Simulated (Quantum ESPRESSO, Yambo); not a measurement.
Planning a run of Yambo 5.3.0 on AgBr (Bromargyrite). The input:

```
HF_and_locXC
gw0
dyson
ppa
em1d
rim_cut
RandQpts= 1000000
RandGvec= 1 RL
EXXRLvcs= 76 Ry
VXCRLvcs= 304 Ry
Chimod= "HARTREE"
% BndsRnXp
 1 | 127 |
%
NGsBlkXp= 14.5 Ry
% LongDrXp
 1 | 1 | 1 |
%
% GbndRnge
 1 | 127 |
%
DysSolver= "n"
ExtendOut
PPAPntXp= 27.21138 eV
% QPkrange
 1 | 8 | 16 | 21 |
%
GfnQPdb= "E < ./gw2/ndb.QP"
XfnQPdb= "E < ./gw2/ndb.QP"
```

```sh
OMP_NUM_THREADS=1 mpirun -n 4 yambo -F gw6.in -J gw6 -C gw6 > gw6.log
```

The stored states that it reads are on a 4×4×4 mesh. It takes space group Fm-3m (No. 225, cubic). The conventional cell has a = 5.775 Å, b = 5.775 Å, c = 5.775 Å, α = 90.00°, β = 90.00°, γ = 90.00°. Nearest to Ag lie 6 Br at 2.89 Å. Nearest to Br lie 6 Ag at 2.89 Å. Farther neighbours and most contacts between anions are not listed.

Estimate wall time and host memory on 4 MPI ranks of Intel Xeon Platinum 8259CL at 2.50GHz (Skylake/Cascade Lake), shared host.

It took 14 min; on shared hardware allow 7.1 min to 28 min. Peak host memory was 1.8 GiB.

The screening grows as filled bands × empty bands × pairs of k points, times the square of the screening basis for the matrix.

[Paths, hosts, dates, memory and timing lines, banners, echoed tables and standing remarks are left out of the program output.]

[Logs are printed without paths, hosts, clocks, repeated set-up lines and the standing remarks that a program may print on its own settings, such as how far it seeks lower states.]

[Runs of the session that timed out or met a known fault of the program may be left out.]

[Hosts, paths, dates, database ids (printed as entryN), source tags and the programs' standing remarks are cut or masked in the printed files.]

[This study's Quantum ESPRESSO runs used version 7.5.]
